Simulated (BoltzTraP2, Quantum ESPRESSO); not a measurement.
**Carriers in InP**

Wanted: the gap, valleys, effective masses and constant-relaxation-time transport of InP.

Main program and level: Quantum ESPRESSO 7.5; DFT LDA, scalar-relativistic, plane waves, GBRV ultrasoft pseudopotentials.

The database entry behind the starting cell differs from later determinations by our own check (0.1 to 0.3 % short, probably kX units), so it need not match the best structure at ambient conditions.

## 1. Starting point

The structure is cubic, space group F-43m (No. 216). Conventional cell: a = 5.861 Å, b = 5.861 Å, c = 5.861 Å, α = 90.00°, β = 90.00°, γ = 90.00°. Nearest to In lie 4 P at 2.54 Å. Nearest to P lie 4 In at 2.54 Å. Farther neighbours are not listed.

## 2. A first look on a coarse mesh

A cheap first run: it tells metal from semiconductor and sets the mesh and the occupations of what follows.

Contents of probe.in:

```
&control
   calculation = 'scf'
   prefix = 'x'
   outdir = './tmp'
   pseudo_dir = './pseudo'
   tprnfor = .true.
   tstress = .true.
   verbosity = 'high'
/
&system
   ibrav = 0
   nat = 2
   ntyp = 2
   ecutwfc = 40.0
   ecutrho = 240.0
   occupations = 'smearing'
   smearing = 'gaussian'
   degauss = 0.01
/
&electrons
   conv_thr = 1.0d-07
   mixing_beta = 0.7
   electron_maxstep = 100
/
ATOMIC_SPECIES
 In    114.8180  In.upf
 P      30.9738  P.upf
CELL_PARAMETERS angstrom
     0.000000000    2.930500000    2.930500000
     2.930500000    0.000000000    2.930500000
     2.930500000    2.930500000    0.000000000
ATOMIC_POSITIONS crystal
 In     0.000000000   0.000000000   0.000000000
 P      0.250000000   0.250000000   0.250000000
K_POINTS automatic
 6 6 6 0 0 0
```

Run with:

```bash
OMP_NUM_THREADS=1 mpirun -n 4 pw.x -nk 4 -in probe.in > probe.out
```

Output:

```text
Program PWSCF v.7.5

     This program is part of the open-source Quantum ESPRESSO suite
     for quantum simulation of materials; please cite
         "P. Giannozzi et al., J. Phys.:Condens. Matter 21 395502 (2009);
         "P. Giannozzi et al., J. Phys.:Condens. Matter 29 465901 (2017);
         "P. Giannozzi et al., J. Chem. Phys. 152 154105 (2020);
     in publications or presentations arising from this work. More details at

     Message from routine setup:
     using ibrav=0 with symmetry is DISCOURAGED, use correct ibrav instead

     G-vector sticks info
     --------------------
     sticks:   dense  smooth     PW     G-vecs:    dense   smooth      PW
     Sum        1027     673    211                21331    11575    1989

     Using Slab Decomposition

     bravais-lattice index     =            0
     lattice parameter (alat)  =       7.8317  a.u.
     unit-cell volume          =     339.6658 (a.u.)^3
     number of atoms/cell      =            2
     number of atomic types    =            2
     number of electrons       =        18.00
     number of Kohn-Sham states=           13
     kinetic-energy cutoff     =      40.0000  Ry
     charge density cutoff     =     240.0000  Ry
     scf convergence threshold =      1.0E-07
     mixing beta               =       0.7000
     number of iterations used =            8  plain     mixing
     Exchange-correlation=  SLA  PZ   NOGX NOGC
                           (   1   1   0   0   0   0   0)

     celldm(1)=   7.831692  celldm(2)=   0.000000  celldm(3)=   0.000000
     celldm(4)=   0.000000  celldm(5)=   0.000000  celldm(6)=   0.000000

     crystal axes: (cart. coord. in units of alat)
               a(1) = (   0.000000   0.707107   0.707107 )
               a(2) = (   0.707107   0.000000   0.707107 )
               a(3) = (   0.707107   0.707107   0.000000 )

     reciprocal axes: (cart. coord. in units 2 pi/alat)
               b(1) = ( -0.707107  0.707107  0.707107 )
               b(2) = (  0.707107 -0.707107  0.707107 )
               b(3) = (  0.707107  0.707107 -0.707107 )

     PseudoPot. # 1 for In read from file:
     ./pseudo/In.upf
     Pseudo is Ultrasoft + core correction, Zval = 13.0
     Using radial grid of  889 points,  6 beta functions with:
                l(1) =   0
                l(2) =   0
                l(3) =   1
                l(4) =   1
                l(5) =   2
                l(6) =   2
     Q(r) pseudized with  6 coefficients,  rinner =    1.400   1.400   1.400
                                                       1.400   1.400

     PseudoPot. # 2 for P  read from file:
     ./pseudo/P.upf
     Pseudo is Ultrasoft + core correction, Zval =  5.0
     Using radial grid of  903 points,  6 beta functions with:
                l(1) =   0
                l(2) =   0
                l(3) =   1
                l(4) =   1
                l(5) =   2
                l(6) =   2
     Q(r) pseudized with  8 coefficients,  rinner =    1.300   1.300   1.300
                                                       1.300   1.300

     atomic species   valence    mass     pseudopotential
     In               13.00   114.81800     In( 1.00)
     P                 5.00    30.97380     P ( 1.00)

     24 Sym. Ops. (no inversion) found

                                    s                        frac. trans.

      isym =  1     identity

 cryst.   s( 1) = (     1          0          0      )
                  (     0          1          0      )
                  (     0          0          1      )

 cart.    s( 1) = (  1.0000000 -0.0000000  0.0000000 )
                  ( -0.0000000  1.0000000  0.0000000 )
                  ( -0.0000000  0.0000000  1.0000000 )

      isym =  2     180 deg rotation - cart. axis [0,0,1]

 cryst.   s( 2) = (     0          1         -1      )
                  (     1          0         -1      )
                  (     0          0         -1      )

 cart.    s( 2) = ( -1.0000000  0.0000000  0.0000000 )
                  (  0.0000000 -1.0000000  0.0000000 )
                  (  0.0000000 -0.0000000  1.0000000 )

      isym =  3     180 deg rotation - cart. axis [0,1,0]

 cryst.   s( 3) = (     0         -1          1      )
                  (     0         -1          0      )
                  (     1         -1          0      )

 cart.    s( 3) = ( -1.0000000 -0.0000000 -0.0000000 )
                  (  0.0000000  1.0000000 -0.0000000 )
                  (  0.0000000  0.0000000 -1.0000000 )

      isym =  4     180 deg rotation - cart. axis [1,0,0]

 cryst.   s( 4) = (    -1          0          0      )
                  (    -1          0          1      )
                  (    -1          1          0      )

 cart.    s( 4) = (  1.0000000  0.0000000 -0.0000000 )
                  ( -0.0000000 -1.0000000 -0.0000000 )
                  ( -0.0000000 -0.0000000 -1.0000000 )

      isym =  5     120 deg rotation - cart. axis [-1,-1,-1]

 cryst.   s( 5) = (     0          0          1      )
[...]
cart.    s( 5) = (  0.0000000  1.0000000 -0.0000000 )
[...]
isym =  6     120 deg rotation - cart. axis [-1,1,1]

 cryst.   s( 6) = (     1         -1          0      )
[...]
cart.    s( 6) = ( -0.0000000 -1.0000000 -0.0000000 )
[...]
isym =  7     120 deg rotation - cart. axis [1,1,-1]

 cryst.   s( 7) = (    -1          1          0      )
[...]
cart.    s( 7) = ( -0.0000000  1.0000000  0.0000000 )
[...]
isym =  8     120 deg rotation - cart. axis [1,-1,1]

 cryst.   s( 8) = (     0          0         -1      )
[...]
cart.    s( 8) = (  0.0000000 -1.0000000  0.0000000 )
[...]
isym =  9     120 deg rotation - cart. axis [1,1,1]

 cryst.   s( 9) = (     0          1          0      )
[...]
cart.    s( 9) = ( -0.0000000  0.0000000  1.0000000 )
[...]
isym = 10     120 deg rotation - cart. axis [-1,1,-1]

 cryst.   s(10) = (    -1          0          1      )
[...]
cart.    s(10) = (  0.0000000 -0.0000000  1.0000000 )
[...]
isym = 11     120 deg rotation - cart. axis [1,-1,-1]

 cryst.   s(11) = (     1          0         -1      )
[...]
cart.    s(11) = (  0.0000000  0.0000000 -1.0000000 )
[...]
isym = 12     120 deg rotation - cart. axis [-1,-1,1]

 cryst.   s(12) = (     0         -1          0      )
[...]
1.0000   0.0000   0.0000   0.0000   0.0000

          k = 0.2357 0.0000-0.0000 (  1447 PWs)   bands (ev):

    -7.4812  -7.4004  -7.4004  -7.2831  -7.2631  -4.4112   4.5020   5.9029
     5.9029   9.2324   9.6780  11.8881  11.8881

     occupation numbers
     1.0000   1.0000   1.0000   1.0000   1.0000   1.0000   1.0000   1.0000
     1.0000   0.0000   0.0000   0.0000   0.0000

          k = 0.3536 0.1179-0.1179 (  1437 PWs)   bands (ev):

    -7.5279  -7.3826  -7.3773  -7.2878  -7.2550  -3.7490   2.6925   5.1896
     5.3967   9.3020  10.3232  12.1250  12.5617

     occupation numbers
     1.0000   1.0000   1.0000   1.0000   1.0000   1.0000   1.0000   1.0000
     1.0000   0.0000   0.0000   0.0000   0.0000

          k =-0.2357-0.4714 0.4714 (  1451 PWs)   bands (ev):

    -7.5547  -7.3786  -7.3682  -7.2764  -7.2549  -2.9519   1.1466   4.5096
     5.3164   9.1613  10.9860  12.3389  13.1902

     occupation numbers
     1.0000   1.0000   1.0000   1.0000   1.0000   1.0000   1.0000   1.0000
     1.0000   0.0000   0.0000   0.0000   0.0000

          k =-0.1179-0.3536 0.3536 (  1453 PWs)   bands (ev):

    -7.5425  -7.3819  -7.3761  -7.2692  -7.2647  -3.1765   1.5388   4.3273
     5.7005   9.2821  11.2290  11.9834  12.9505

     occupation numbers
     1.0000   1.0000   1.0000   1.0000   1.0000   1.0000   1.0000   1.0000
     1.0000   0.0000   0.0000   0.0000   0.0000

          k = 0.0000-0.2357 0.2357 (  1444 PWs)   bands (ev):

[...]
occupation numbers
[...]
k = 0.4714 0.0000-0.0000 (  1439 PWs)   bands (ev):

[...]
occupation numbers
[...]
k =-0.1179-0.5893 0.5893 (  1459 PWs)   bands (ev):

[...]
occupation numbers
[...]
k =-0.0000-0.4714 0.4714 (  1464 PWs)   bands (ev):

[...]
occupation numbers
[...]
k =-0.7071 0.0000 0.0000 (  1428 PWs)   bands (ev):

    -7.6129  -7.3245  -7.3200  -7.3200  -7.2356  -2.3965   0.8488   4.3697
     4.3697   8.3362   8.8529  15.6894  16.1291

     occupation numbers
     1.0000   1.0000   1.0000   1.0000   1.0000   1.0000   1.0000   1.0000
     1.0000   0.0000   0.0000   0.0000   0.0000

          k =-0.2357-0.4714 0.7071 (  1458 PWs)   bands (ev):

    -7.5597  -7.3714  -7.3524  -7.2924  -7.2534  -3.0484   1.7408   3.9671
     4.9803  10.1642  10.3602  11.6452  14.0859

     occupation numbers
     1.0000   1.0000   1.0000   1.0000   1.0000   1.0000   1.0000   1.0000
     1.0000   0.0000   0.0000   0.0000   0.0000

          k =-0.1179-0.3536 0.5893 (  1448 PWs)   bands (ev):

    -7.5693  -7.3719  -7.3413  -7.2865  -7.2584  -2.5479   1.0930   3.5696
     4.6115  10.2570  10.8630  12.2895  14.0137

     occupation numbers
     1.0000   1.0000   1.0000   1.0000   1.0000   1.0000   1.0000   1.0000
     1.0000   0.0000   0.0000   0.0000   0.0000

          k =-0.7071 0.2357 0.0000 (  1458 PWs)   bands (ev):

    -7.5890  -7.3535  -7.3285  -7.3012  -7.2498  -2.3342   0.9549   3.8762
     3.8859   9.8805  10.2213  13.3677  13.6413

     occupation numbers
     1.0000   1.0000   1.0000   1.0000   1.0000   1.0000   1.0000   1.0000
     1.0000   0.0000   0.0000   0.0000   0.0000

     the Fermi energy is     6.9889 ev

!    total energy              =    -148.70233356 Ry
     estimated scf accuracy    <       0.00000008 Ry
     smearing contrib. (-TS)   =      -0.00000554 Ry
     internal energy E=F+TS    =    -148.70232801 Ry

     The total energy is F=E-TS. E is the sum of the following terms:
     one-electron contribution =     -55.84490355 Ry
     hartree contribution      =      40.00334450 Ry
     xc contribution           =     -43.14036474 Ry
     ewald contribution        =     -89.72040422 Ry

     convergence has been achieved in   7 iterations

     Forces acting on atoms (cartesian axes, Ry/au):

     atom    1 type  1   force =     0.00000000   -0.00000000   -0.00000000
     atom    2 type  2   force =     0.00000000    0.00000000   -0.00000000
     The non-local contrib.  to forces
     atom    1 type  1   force =     0.00000000    0.00000000   -0.00000000
     atom    2 type  2   force =     0.00000000    0.00000000   -0.00000000
     The ionic contribution  to forces
     atom    1 type  1   force =     0.00000000    0.00000000    0.00000000
     atom    2 type  2   force =     0.00000000   -0.00000000    0.00000000
     The local contribution  to forces
     atom    1 type  1   force =    -0.00000000    0.00000000    0.00000000
     atom    2 type  2   force =    -0.00000000   -0.00000000   -0.00000000
     The core correction contribution to forces
     atom    1 type  1   force =     0.00000000    0.00000000   -0.00000000
     atom    2 type  2   force =    -0.00000000   -0.00000000   -0.00000000
     The Hubbard contrib.    to forces
     atom    1 type  1   force =     0.00000000    0.00000000    0.00000000
     atom    2 type  2   force =     0.00000000    0.00000000    0.00000000
     The SCF correction term to forces
     atom    1 type  1   force =     0.00000000   -0.00000000    0.00000000
     atom    2 type  2   force =     0.00000000   -0.00000000   -0.00000000

     Total force =     0.000000     Total SCF correction =     0.000000

     Computing stress (Cartesian axis) and pressure

          total   stress  (Ry/bohr**3)                   (kbar)     P=      -17.20
  -0.00011694  -0.00000000   0.00000000          -17.20       -0.00        0.00
  -0.00000000  -0.00011694  -0.00000000           -0.00      -17.20       -0.00
   0.00000000  -0.00000000  -0.00011694            0.00       -0.00      -17.20

     kinetic stress (kbar)  12011.94     -0.00     -0.00
                               -0.00  12011.94     -0.00
                               -0.00     -0.00  12011.94

     local   stress (kbar)   -905.05     -0.00      0.00
                               -0.00   -905.05      0.00
                                0.00      0.00   -905.05

     nonloc. stress (kbar)   -375.80     -0.00     -0.00
                               -0.00   -375.80     -0.00
                               -0.00     -0.00   -375.80

     hartree stress (kbar)   5774.99      0.00      0.00
                                0.00   5774.99     -0.00
                                0.00     -0.00   5774.99

     exc-cor stress (kbar)   6407.79      0.00      0.00
                                0.00   6407.79      0.00
                                0.00      0.00   6407.79

     corecor stress (kbar)  -9978.81     -0.00     -0.00
                               -0.00  -9978.81     -0.00
                               -0.00     -0.00  -9978.81

     ewald   stress (kbar) -12952.27      0.00      0.00
                                0.00 -12952.27      0.00
                                0.00      0.00 -12952.27

     hubbard stress (kbar)      0.00      0.00      0.00
                                0.00      0.00      0.00
                                0.00      0.00      0.00

     DFT-D   stress (kbar)      0.00      0.00      0.00
[...]
XDM     stress (kbar)      0.00      0.00      0.00
[...]
dft-nl  stress (kbar)      0.00      0.00      0.00
                                0.00      0.00      0.00
                                0.00      0.00      0.00

     TS-vdW  stress (kbar)      0.00      0.00      0.00
                                0.00      0.00      0.00
                                0.00      0.00      0.00

     MDB     stress (kbar)      0.00      0.00      0.00
                                0.00      0.00      0.00
                                0.00      0.00      0.00

     3D-RISM stress (kbar)      0.00      0.00      0.00
                                0.00      0.00      0.00
                                0.00      0.00      0.00

     Writing all to output data dir ./tmp/x.save/ :
     XML data file, charge density, pseudopotentials, collected wavefunctions

   JOB DONE.
```

It took 2.1 s on 4 MPI ranks of Arm Neoverse V2, shared host; peak memory 0.08 GiB; 8.2 s of CPU time.

This step gave:

```
free energy                  : -2023.1983 eV
energy per atom              : -1011.5991 eV
volume per atom              : 25.17 Å³
pressure                     : -1.72 GPa
gap on the ground-state mesh : 0.4532 eV
```

The cell starts stretched (-1.7 GPa), and the mesh shows a gap of 0.45 eV.

(Part 1 of 5 ends here.)

[Launcher and loader lines and one remark on files are left out of these logs.]

[Logs are printed without paths, hosts, clocks, repeated set-up lines and the standing remarks that a program may print on its own settings, such as how far it seeks lower states.]

[Hosts, paths, dates, database ids (printed as entryN), source tags and the programs' standing remarks are cut or masked in the printed files.]
